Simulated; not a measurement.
**What ZrPbO3 (Pm-3m) distorts into**

Wanted: the energy along a soft mode of ZrPbO3 (Pm-3m) and the structure at the end.

Method: DFT PBEsol, scalar-relativistic, plane waves, PAW; PAW set soft_1.

### Step 1. Set-up

The structure is cubic, space group Pm-3m (No. 221). Conventional cell: a = 4.141 Å, b = 4.141 Å, c = 4.141 Å, α = 90.00°, β = 90.00°, γ = 90.00°. Nearest to Zr lie 6 O at 2.07 Å. Nearest to Pb lie 12 O at 2.93 Å. Nearest to O lie 2 Zr at 2.07 Å. Farther neighbours and most contacts between anions are not listed.

### Step 2. Phonons on a q mesh

The cell comes from relaxations at this level that are not shown. Stability and thermal properties need the whole zone. Linear response on a 2×2×2 q mesh gives force constants as far as a supercell of that size would, and the tensors from the zone-centre run are typed in so that the long-range dipole term is interpolated apart.

input.yaml reads:

```yaml
crystal:
  lattice:
    - [4.1411716751, 0.0, 0.0]
    - [0.0, 4.1411716751, 0.0]
    - [0.0, 0.0, 4.1411716751]
  atoms:
    - { symbol: Zr, position: [0.0, 0.0, 0.0] }
    - { symbol: Pb, position: [0.5, 0.5, 0.5] }
    - { symbol: O, position: [0.5, 0.0, 0.0] }
    - { symbol: O, position: [0.0, 0.0, 0.5] }
    - { symbol: O, position: [0.0, 0.5, 0.0] }
kpoints:
  mp_grid: { grid: [12, 12, 12] }
hamiltonian:
  xc: pbesol
  pseudopotentials: { kind: paw, paw: { folder: soft_1 }, xc_functional: pbe }
scf:
  occupations: { method: fixed }
output:
  eigenvalues: true
phonons:
  method: dfpt
  qmesh: [2, 2, 2]
  temperatures: { t_max: 1000, t_step: 50 }
  qpath:
    path:
      - [[0.0, 0.0, 0.0], [0.0, 0.5, 0.0], [0.5, 0.5, 0.0], [0.0, 0.0, 0.0], [0.5, 0.5, 0.5], [0.0, 0.5, 0.0]]
      - [[0.5, 0.5, 0.5], [0.5, 0.5, 0.0]]
    npoints: 10
  non_analytic_term:
    high_frequency_dielectric_tensor: [[6.951, 0.0, 0.0], [0.0, 6.951, 0.0], [0.0, 0.0, 6.951]]
    born_effective_charges:
      - { species: Zr, tensor: [[5.9281, 0.0, 0.0], [0.0, 5.9281, 0.0], [0.0, 0.0, 5.9281]] }
      - { species: Pb, tensor: [[3.9135, 0.0, 0.0], [0.0, 3.9135, 0.0], [0.0, 0.0, 3.9135]] }
      - { species: O, tensor: [[-4.9007, 0.0, 0.0], [0.0, -2.4705, 0.0], [0.0, 0.0, -2.4705]] }
      - { species: O, tensor: [[-2.4705, 0.0, 0.0], [0.0, -2.4705, 0.0], [0.0, 0.0, -4.9007]] }
      - { species: O, tensor: [[-2.4705, 0.0, 0.0], [0.0, -4.9007, 0.0], [0.0, 0.0, -2.4705]] }
    source: "zone-centre run at this cell"
```

Launch:

```sh
$ dft run input.yaml --threads 4 --pin off --max-ram 10240MiB --backend cpu --events-out ev --progress --plain --runs-dir out
```

Numbers of over 12 decimals in the logs are rounded to 6 here.

Log:

```text
Engine: dft, x86_64-unknown-linux-gnu
Pseudopotentials: kind: paw
Pseudopotential: Zr, paw, valence charge 12, recommended cutoff 420 eV (normal), soft_1/Zr.paw
Pseudopotential: Pb, paw, valence charge 14, recommended cutoff 420 eV (normal), soft_1/Pb.paw
Pseudopotential: O, paw, valence charge 6, recommended cutoff 420 eV (normal), soft_1/O.paw
Functional definition: PBEsol
  exchange = pbesol_x
  correlation = pbesol_c
Crystal: 5 atoms, lattice volume = 71.018 Å³
Basis set: ecut = 420 eV, 1357 PW (Γ), exchange–correlation on 60×60×60 points (8 copies of the dense FFT grid, shifted against one another)
Bands: 27, of which v1, the nominal top of the filled ones, is band 22 counted from 1 (21 counted from 0)
Symmetry: 48 space group operations
k-points: 84 of 1728
Non-local potential: Zr, projectors of the file, l = 0: 3, l = 1: 2, l = 2: 2, l = 3: 1
Non-local potential: Pb, projectors of the file, l = 0: 2, l = 1: 2, l = 2: 2, l = 3: 1
Non-local potential: O, projectors of the file, l = 0: 2, l = 1: 2, l = 2: 1
PAW form: soft (Blöchl's): semilocal exchange-correlation on the pseudo side does not see the compensation charge
PAW frozen core: Zr, regenerated for the run's functional, and the local potential with it (the file was generated under x = pbe(κ = 0.804, μ = 0.219515), c = pbe(β = 0.066725))
PAW frozen core: Pb, regenerated for the run's functional, and the local potential with it (the file was generated under x = pbe(κ = 0.804, μ = 0.219515), c = pbe(β = 0.066725))
PAW frozen core: O, regenerated for the run's functional, and the local potential with it (the file was generated under x = pbe(κ = 0.804, μ = 0.219515), c = pbe(β = 0.066725))
PAW one-centre angular grid: Zr, 590 points (default); XC on 64 Gauss nodes
PAW one-centre angular grid: Pb, 590 points (default); XC on 64 Gauss nodes
PAW one-centre angular grid: O, 110 points (default); XC on 64 Gauss nodes
Initial density: superposition of atomic densities (chi_scale 0.1, normalization cell, long waves kept (reshape's long-wave potential 0.00 eV rms))
Initial wavefunctions: pseudopotential atomic-orbital guess
Functional: x = pbesol(κ = 0.804, μ = 0.123457), c = pbesol(β = 0.046)
SCF iter   1: F=—  HF=-17574.414844 eV  |F-HF|=—  |Δ(HF+E_count)|=         —  Δρ=5.49e-2  dr2=3.89e0  ethr=3.10e-3  ⟨swp⟩=4.5  Hψ=8843  notcnv=0  defer=203
preconditioner: auto → Resta (q_TF=auto, 2.519 Å⁻¹)  ε∞=4.4  [insulator: Δε(μ)=2.444 eV  Ē_g=15.576 eV  n_scr=18 (ndim 8)  ℏωp=28.6 eV  f_vac=0.000  ε∞_Penn≈4.4]
SCF iter   2: F=—  HF=-17573.480644 eV  |F-HF|=—  |Δ(HF+E_count)|=   9.34e-1  Δρ=3.20e-2  dr2=1.16e0  ethr=3.10e-3  ⟨swp⟩=3.0  Hψ=4370  notcnv=0  defer=177
SCF iter   3: F=—  HF=-17573.110911 eV  |F-HF|=—  |Δ(HF+E_count)|=   3.70e-1  Δρ=1.49e-2  dr2=1.75e-1  ethr=2.64e-3  ⟨swp⟩=3.1  Hψ=4318  notcnv=0  defer=201
SCF iter   4: F=—  HF=-17573.072244 eV  |F-HF|=—  |Δ(HF+E_count)|=   3.87e-2  Δρ=4.63e-3  dr2=9.03e-3  ethr=3.98e-4  ⟨swp⟩=2.8  Hψ=3848  notcnv=0  defer=238
SCF iter   5: F=—  HF=-17573.071594 eV  |F-HF|=—  |Δ(HF+E_count)|=   6.50e-4  Δρ=7.38e-4  dr2=4.02e-4  ethr=2.05e-5  ⟨swp⟩=2.0  Hψ=3461  notcnv=0  defer=242
SCF iter   6: F=—  HF=-17573.071724 eV  |F-HF|=—  |Δ(HF+E_count)|=   1.30e-4  Δρ=1.70e-4  dr2=2.00e-5  ethr=9.13e-7  ⟨swp⟩=3.3  Hψ=4265  notcnv=0  defer=241
SCF iter   7: F=—  HF=-17573.071724 eV  |F-HF|=—  |Δ(HF+E_count)|=   5.31e-7  Δρ=4.23e-5  dr2=1.39e-6  ethr=4.55e-8  ⟨swp⟩=2.1  Hψ=3192  notcnv=0  defer=198
SCF iter   8: F=—  HF=-17573.071725 eV  |F-HF|=—  |Δ(HF+E_count)|=   5.58e-7  Δρ=5.54e-6  dr2=2.37e-8  ethr=3.16e-9  ⟨swp⟩=2.0  Hψ=2985  notcnv=0  defer=95
SCF iter   9: F=—  HF=-17573.071725 eV  |F-HF|=—  |Δ(HF+E_count)|=   1.40e-8  Δρ=1.33e-6  dr2=1.30e-9  ethr=5.40e-11  ⟨swp⟩=2.0  Hψ=3454  notcnv=0  defer=95
SCF iter  10: F=—  HF=-17573.071725 eV  |F-HF|=—  |Δ(HF+E_count)|=  4.62e-10  Δρ=1.49e-7  dr2=1.23e-11  ethr=2.95e-12  ⟨swp⟩=2.0  Hψ=3271  notcnv=0  defer=95
SCF iter  11: F=-17573.071725 eV  HF=-17573.071725 eV  |F-HF|=3.64e-12  |Δ(HF+E_count)|=  3.64e-12  Δρ=2.19e-8  dr2=2.04e-13  ethr=1.00e-12  ⟨swp⟩=11.3  Hψ=12683  notcnv=0
SCF 1 converged in 11 iterations: F = -17573.071725 eV  dr2 = 2.04e-13
  greatest PAW one-centre occupation: 0.997 electrons in one spin orbital (limit 2), on the Zr atom at site 0 (counted from 0), in its partial waves of l = 0
NSCF: frozen V_eff on 84 k-points
NSCF: frozen V_eff on 343 k-points
DFPT response loops at q = (0, 0, 0) (fractional): preconditioner auto → none (the input reference at scf.mixing.eps_inf says where Resta's filter doesn't serve); β = 0.50; Broyden in place of MSR1
NSCF: frozen V_eff on 686 k-points
DFPT response loops at q = (0, 0, -0.5) (fractional): preconditioner auto → Resta (q_TF=auto, 2.519 Å⁻¹)  ε∞=5.1 (no band partly filled); β = 1.00, the filter's whole step (`scf.mixing.beta` (0.50) is not read by the response loops at its default; to damp them type it under 1.00, their step now; it binds the ground state too); Broyden in place of MSR1
NSCF: frozen V_eff on 686 k-points
DFPT response loops at q = (0, -0.5, -0.5) (fractional): mixed as the last ones told, above
NSCF: frozen V_eff on 686 k-points
DFPT response loops at q = (-0.5, -0.5, -0.5) (fractional): mixed as the last ones told, above
SCF converged after 11 iterations
Free energy (F): -17573.071725 eV
Harris-Foulkes:  -17573.071725 eV  (|F-HF|=3.64e-12)
Internal energy: -17573.071725 eV  (E = F + TS)
E sigma→0 (E₀):  -17573.071725 eV
Fermi energy:    9.664449 eV
--- Per-component energies (eV) ---
  E_band       = -118.135899
  E_kinetic    = 1111.892363
  E_local      = -2420.942356  (includes V_loc(G=0)·N_el)
  E_nonlocal   = 538.296084
  E_hartree    = 867.577636
  E_xc         = -572.603390
  E_vxc        = -595.719683  (∫ρ·V_xc dr)
  E_paw        = -13617.971639  (= ΣΔE_a)
  E_vpaw       = -486.819897  (= ΣTr[D̂ρ^β])
  E_aug_tail   = 0.002322  (compensation charges beyond the density's cutoff)
  E_ewald      = -3479.656500
  E_core_change = 0.333755  (= ΣΔE_core)
  E_smearing   = -0.000000  (= −TS)
  E_closure    = 0.000000  (closes the sum)
  Σ components = -17573.071725   (vs F -17573.071725, Δ=0.00e0)
--- Band table (eV; the first three rows and the last of 84) ---
  k-point 0: bands = [... 18 lower, 8.6310, 9.2824, 9.2824, 9.2824, 13.3653, 13.3653, 13.3653, 16.1530, ... 1 higher]
  k-point 1: bands = [... 18 lower, 8.6135, 9.0758, 9.2666, 9.2666, 13.3683, 13.5108, 13.5108, 15.7170, ... 1 higher]
  k-point 2: bands = [... 18 lower, 8.5662, 8.6737, 9.2409, 9.2409, 13.3765, 13.8863, 13.8863, 14.8371, ... 1 higher]
  k-point 83: bands = [... 18 lower, 6.1206, 9.6389, 9.6389, 9.6389, 15.3543, 15.3543, 15.3543, 16.9514, ... 1 higher]
--- Phonons (Γ-DFPT): 4 representative perturbations + reference (Σ response iterations 13) ---
  ASR residual: 6.259e-5 → 0.000e0 eV/Å²; symmetrization residual: 2.678e-6 eV/Å²
  ASR residual per site (eV/Å²): 6.26e-5 3.39e-6 1.73e-5 1.73e-5 1.73e-5
  Γ frequencies (cm⁻¹): -134.27 -134.27 -134.27 0.00 0.00 0.00 70.44 70.44 70.44 153.95 153.95 153.95 548.86 548.86 548.86
--- Phonons (arbitrary-q DFPT): 4 irreducible q on the 2×2×2 mesh ---
  q = [0.0000, 0.0000, 0.0000] (star 1, of the zone-centre solve; hermiticity 3.43e-7, symmetrization 6.55e-13): -134.27 -134.27 -134.27 -0.00 0.00 0.00 70.44 70.44 70.44 153.95 153.95 153.95 548.86 548.86 548.86
  q = [0.0000, 0.0000, -0.5000] (star 3, 9 solved perturbations in 2646 linear systems a pass and spin channel, the states on 343 of 1728 k-point pairs; hermiticity 1.20e-7, symmetrization 1.00e-13): -54.79 -54.79 53.57 53.57 90.46 129.57 139.43 139.43 194.84 194.84 206.16 379.12 543.62 543.62 748.29
  q = [0.0000, -0.5000, -0.5000] (star 3, 9 solved perturbations in 2646 linear systems a pass and spin channel, the states on 343 of 1728 k-point pairs; hermiticity 1.57e-7, symmetrization 1.38e-13): -176.79 -89.61 -89.61 -15.84 117.08 142.43 142.43 212.01 212.01 308.38 308.38 352.23 537.11 601.76 803.51
  q = [-0.5000, -0.5000, -0.5000] (star 1, 4 solved perturbations in 931 linear systems a pass and spin channel, the states on 343 of 1728 k-point pairs; hermiticity 1.86e-7, symmetrization 3.16e-13): -182.41 -182.41 -182.41 -52.06 -52.06 -52.06 294.96 294.96 294.96 297.36 297.36 297.36 591.63 591.63 833.95
  sum rule: each row above includes the acoustic sum rule's correction from the zone centre's row sums; it moved no ω² by more than (0.54 cm⁻¹)²
  mesh force constants: q→R imaginary residual 1.23e-17; ASR residual 6.259e-5 → 0.000e0 eV/Å²; symmetrization residual 1.243e-14 eV/Å²
  interpolated dispersion: 63 rows × 15 modes
  density of states and harmonic sums: on the 16×16×16 q-mesh, interpolated from the force constants of a 2×2×2 supercell (with the dipole–dipole term of supplied tensors)
  largest difference from the sums on the solved wave vectors: F 1.68e-2 eV, S 2.55e-5 and C_V 6.26e-6 eV/K
  zero-point energy: 0.215758 eV/cell   skipped modes (ω ≤ 0): 616, of them read as no rigid motion or as one in doubt: 613 (3.728e0 modes/cell left out, lowest -182.41 cm⁻¹)   left out of the sums: 2.49e-1 of the cell's modes: C_V's classical limit lies that fraction below 3 k_B per atom; for a crystal, a wire or a layer, F and S can be off by more, and a phonons.interpolated_qmesh denser along its periods is the remedy for the sampling
```

Wall time 5.5 min (4 threads of Intel Xeon Platinum 8259CL at 2.50GHz (Skylake/Cascade Lake), shared host); peak memory 1.8 GiB.

Numbers from this step:

| Quantity | Value |
| --- | --- |
| gap on the k-mesh | 2.340 eV |
| volume per atom | 14.20 Å³ |
| sum-rule residual before enforcement | 6.26e-5 eV/Å² |
| lowest frequency on the path | -182.4 cm⁻¹ |
| point group | m-3m |
| highest frequency on the path or at a solved wavevector | 834 cm⁻¹ |
| highest optical mode at the zone centre (no LO-TO term) | 548.9 cm⁻¹ |
| lowest optical zone-centre mode | -134.3 cm⁻¹ |
| lowest mode on the q mesh (acoustic modes at Γ apart) | -182.4 cm⁻¹ |

Frequencies (cm⁻¹) solved at each irreducible wavevector; negative means imaginary. Frequencies by wavevector, by row:

```
q in reciprocal lattice units  star  mode 1  mode 2  mode 3  mode 4  mode 13  mode 14  mode 15
                        0 0 0     1  -134.3  -134.3  -134.3       0    548.9    548.9    548.9
                     0 0 -0.5     3   -54.8   -54.8    53.6    53.6    543.6    543.6    748.3
                  0 -0.5 -0.5     3  -176.8   -89.6   -89.6   -15.8    537.1    601.8    803.5
               -0.5 -0.5 -0.5     1  -182.4  -182.4  -182.4   -52.1    591.6    591.6      834
```

Interpolated from a 2×2×2 q mesh, rough between the solved points, with the LO-TO term (at Γ the limit along the path; where Γ stands inside the path, tables give the limit on arrival). Phonon branches along the path, in cm⁻¹:

```
    point  branch 1  branch 2  branch 3  branch 4  branch 12  branch 13  branch 14  branch 15
        Γ      -134      -134         0         0        323        549        549        684
  halfway       -97       -97        39        39        349        546        546        715
        X       -55       -55        54        54        379        544        544        748
  halfway      -124       -63       -59       -39        368        541        580        771
        M      -177       -90       -90       -16        352        537        602        804
  halfway      -118       -65       -48        10        352        544        572        736
        Γ      -134      -134         0         0        323        549        549        684
  halfway      -107      -107       -84        -5        346        571        571        756
        R      -182      -182      -182       -52        297        592        592        834
  halfway      -127      -119       -77       -45        353        570        582        788
        X       -55       -55        54        54        379        544        544        748
jump to R      -182      -182      -182       -52        297        592        592        834
  halfway      -180      -126      -126       -36        325        571        597        814
        M      -177       -90       -90       -16        352        537        602        804
```

Symmetry leaves 4 wavevectors to solve. The lowest mode among them, the acoustic zeros apart, lies at q = (-0.5, -0.5, -0.5) and is imaginary, 182.4i cm⁻¹, so the energy falls along it.

### Step 3. The mode frozen in, largest atomic shift 0 Å

The mode followed lies at q = (0, -0.5, -0.5) with frequency 176.8i cm⁻¹, one of the unstable modes though not the softest. At small amplitude the distorted cell has space group no. 127 by a symmetry search on the positions. The undistorted cell that holds it gives the zero of energy on the same k mesh.

System of this step: ZrPbO3. Symmetry: Pm-3m, No. 221, cubic system. Conventional cell: a = 4.141 Å, b = 4.141 Å, c = 4.141 Å, α = 90.00°, β = 90.00°, γ = 90.00°. Nearest to Zr lie 6 O at 2.07 Å. Pb has 12 O at 2.93 Å nearest. O has 2 Zr at 2.07 Å nearest. O has 2 Zr at 2.07 Å nearest. Farther neighbours and most contacts between anions are not listed.

input.yaml reads:

```yaml
crystal:
  lattice:
    - [-4.1411716751, 0.0, 0.0]
    - [0.0, -4.1411716751, -4.1411716751]
    - [0.0, -4.1411716751, 4.1411716751]
  atoms:
    - { symbol: Zr, position: [0.0, 0.5, 0.5] }
    - { symbol: Zr, position: [0.0, 0.0, 0.0] }
    - { symbol: Pb, position: [0.5, 0.0, 0.5] }
    - { symbol: Pb, position: [0.5, 0.5, 0.0] }
    - { symbol: O, position: [0.5, 0.5, 0.5] }
    - { symbol: O, position: [0.5, 0.0, 0.0] }
    - { symbol: O, position: [0.0, 0.25, 0.75] }
    - { symbol: O, position: [0.0, 0.75, 0.25] }
    - { symbol: O, position: [0.0, 0.25, 0.25] }
    - { symbol: O, position: [0.0, 0.75, 0.75] }
kpoints:
  mp_grid: { grid: [8, 6, 6] }
hamiltonian:
  xc: pbesol
  pseudopotentials: { kind: paw, paw: { folder: soft_1 }, xc_functional: pbe }
scf:
  occupations: { method: gaussian, width: 0.02 }
output:
  forces: true
  stress: true
  eigenvalues: true
```

Log:

```text
[...]
Crystal: 10 atoms, lattice volume = 142.036 Å³
Basis set: ecut = 420 eV, 2729 PW (Γ), exchange–correlation on 60×80×80 points (8 copies of the dense FFT grid, shifted against one another)
Bands: 54, of which v1, the nominal top of the filled ones, is band 44 counted from 1 (43 counted from 0)
Symmetry: 32 space group operations
[...]
k-points: 50 of 288
[...]
k-point 0: bands = [... 40 lower, 9.2824, 9.2824, 9.2824, 9.6645, 13.3653, 13.3653, 13.3653, 13.9817, ... 4 higher]
  k-point 1: bands = [... 40 lower, 9.0223, 9.1070, 9.2473, 9.5552, 13.4937, 13.5343, 13.6419, 13.8723, ... 4 higher]
  k-point 2: bands = [... 40 lower, 8.9340, 8.9852, 9.1626, 9.2879, 13.4797, 13.8323, 13.9737, 14.0836, ... 4 higher]
  k-point 49: bands = [... 40 lower, 8.9125, 8.9125, 9.6645, 9.6645, 13.9818, 13.9818, 14.1125, 14.1125, ... 4 higher]
[key lines of the parts left out:]
SCF converged after 7 iterations
Free energy (F): -35146.143332 eV
Fermi energy:    10.834220 eV
P = ⅓ Tr σ = -0.0044 GPa (-0.044 kbar)
```

Run time: 5.8 s. Hardware: 4 threads; peak memory 0.72 GiB.

Numbers from this step:

```yaml
pressure: -0.004419 GPa
gap_on_the_k_mesh: 2.339 eV
energy_from_the_undistorted_cell: 0 meV/atom
```

At this level the gap is 2.34 eV on the k-mesh of the self-consistent run, which can miss the band edges.

### Step 4. The mode frozen in, largest atomic shift 0.45 Å

The atoms are moved along the unstable eigenvector, the largest shift by 0.45 Å, with the cell fixed.

input.yaml, the sections that differ from step 3:

```yaml
crystal:
  lattice:
    - [-4.1411716751, 0.0, 0.0]
    - [0.0, -4.1411716751, -4.1411716751]
    - [0.0, -4.1411716751, 4.1411716751]
  atoms:
    - { symbol: Zr, position: [0.0, 0.5, 0.5] }
    - { symbol: Zr, position: [0.0, 0.0, 0.0] }
    - { symbol: Pb, position: [0.5, 0.0, 0.5] }
    - { symbol: Pb, position: [0.5, 0.5, 0.0] }
    - { symbol: O, position: [0.5, 0.5, 0.5] }
    - { symbol: O, position: [0.5, 0.0, 0.0] }
    - { symbol: O, position: [0.0, 0.1956675507, 0.6956675507] }
    - { symbol: O, position: [0.0, 0.8043324493, 0.3043324493] }
    - { symbol: O, position: [0.0, 0.3043324493, 0.1956675507] }
    - { symbol: O, position: [0.0, 0.6956675507, 0.8043324493] }
# kpoints, hamiltonian, scf, output: as in step 3
```

Log:

```text
[...]
Crystal: 10 atoms, lattice volume = 142.036 Å³
Basis set: ecut = 420 eV, 2729 PW (Γ), exchange–correlation on 60×80×80 points (8 copies of the dense FFT grid, shifted against one another)
Bands: 54, of which v1, the nominal top of the filled ones, is band 44 counted from 1 (43 counted from 0)
Symmetry: 16 space group operations
[...]
k-points: 50 of 288
[...]
k-point 0: bands = [... 40 lower, 9.0458, 9.1279, 9.1279, 9.3252, 13.1310, 13.1310, 13.4380, 14.1450, ... 4 higher]
  k-point 1: bands = [... 40 lower, 8.8309, 8.9666, 9.0180, 9.4586, 13.2381, 13.2522, 13.5875, 13.8930, ... 4 higher]
  k-point 2: bands = [... 40 lower, 8.7886, 8.9492, 9.2059, 9.5259, 13.4840, 13.5563, 13.5784, 13.7704, ... 4 higher]
  k-point 49: bands = [... 40 lower, 8.6826, 8.6826, 9.7562, 9.7562, 13.1219, 13.1219, 14.9318, 14.9318, ... 4 higher]
[key lines of the parts left out:]
SCF converged after 8 iterations
Free energy (F): -35146.418463 eV
Fermi energy:    11.105480 eV
P = ⅓ Tr σ = -2.5151 GPa (-25.151 kbar)
```

Run time: 6.2 s. Hardware: 4 threads; peak memory 0.71 GiB.

This step gave:

```
pressure                         : -2.515 GPa
gap on the k-mesh                : 1.998 eV
energy from the undistorted cell : -27.51 meV/atom
```

The energy, extrapolated to zero smearing, is -27.51 meV/atom against the undistorted cell.

The run ends at a pressure of -2.52 GPa, with forces up to 0.13 eV/Å.

### Step 5. Energy along the mode, all amplitudes (two of the runs are shown above)

An imaginary frequency means negative curvature, so the energy should fall and then rise again as anharmonic terms take over.

Numbers from this step:

```yaml
depth_at_the_lowest_point_sampled: 27.51 meV/atom
largest_atomic_shift_at_that_point: 0.45 Å
```

Energy from the parent against largest atomic shift:

```
largest atomic shift (Å)  energy from the parent (meV/atom)
                   0.000                                  0
                   0.040                             -0.585
                   0.080                              -2.29
                   0.140                              -6.67
                   0.220                              -14.6
                   0.320                              -24.4
                   0.450                              -27.5
                   0.600                              0.077
```

Displacement at unit largest shift by atom:

```
atom  x (Å)  y (Å)  z (Å)  size
 Zr1   0.00   0.00   0.00  0.00
 Zr2   0.00   0.00   0.00  0.00
 Pb3   0.00   0.00   0.00  0.00
 Pb4   0.00   0.00   0.00  0.00
  O5   0.00   0.00   0.00  0.00
  O6   0.00   0.00   0.00  0.00
  O7   0.00   1.00   0.00  1.00
  O8   0.00  -1.00   0.00  1.00
  O9   0.00   0.00  -1.00  1.00
 O10   0.00   0.00   1.00  1.00
```

The lowest of the steps tried is at 0.45 Å, 27.5 meV/atom below the parent; the bottom of the well need not coincide with a step.

(Part 1 of 2 ends here.)

[Logs are printed without paths, hosts, clocks, repeated set-up lines and the standing remarks that a program may print on its own settings, such as how far it seeks lower states.]

[Hosts, paths, dates, database ids (printed as entryN), source tags and the programs' standing remarks are cut or masked in the printed files.]
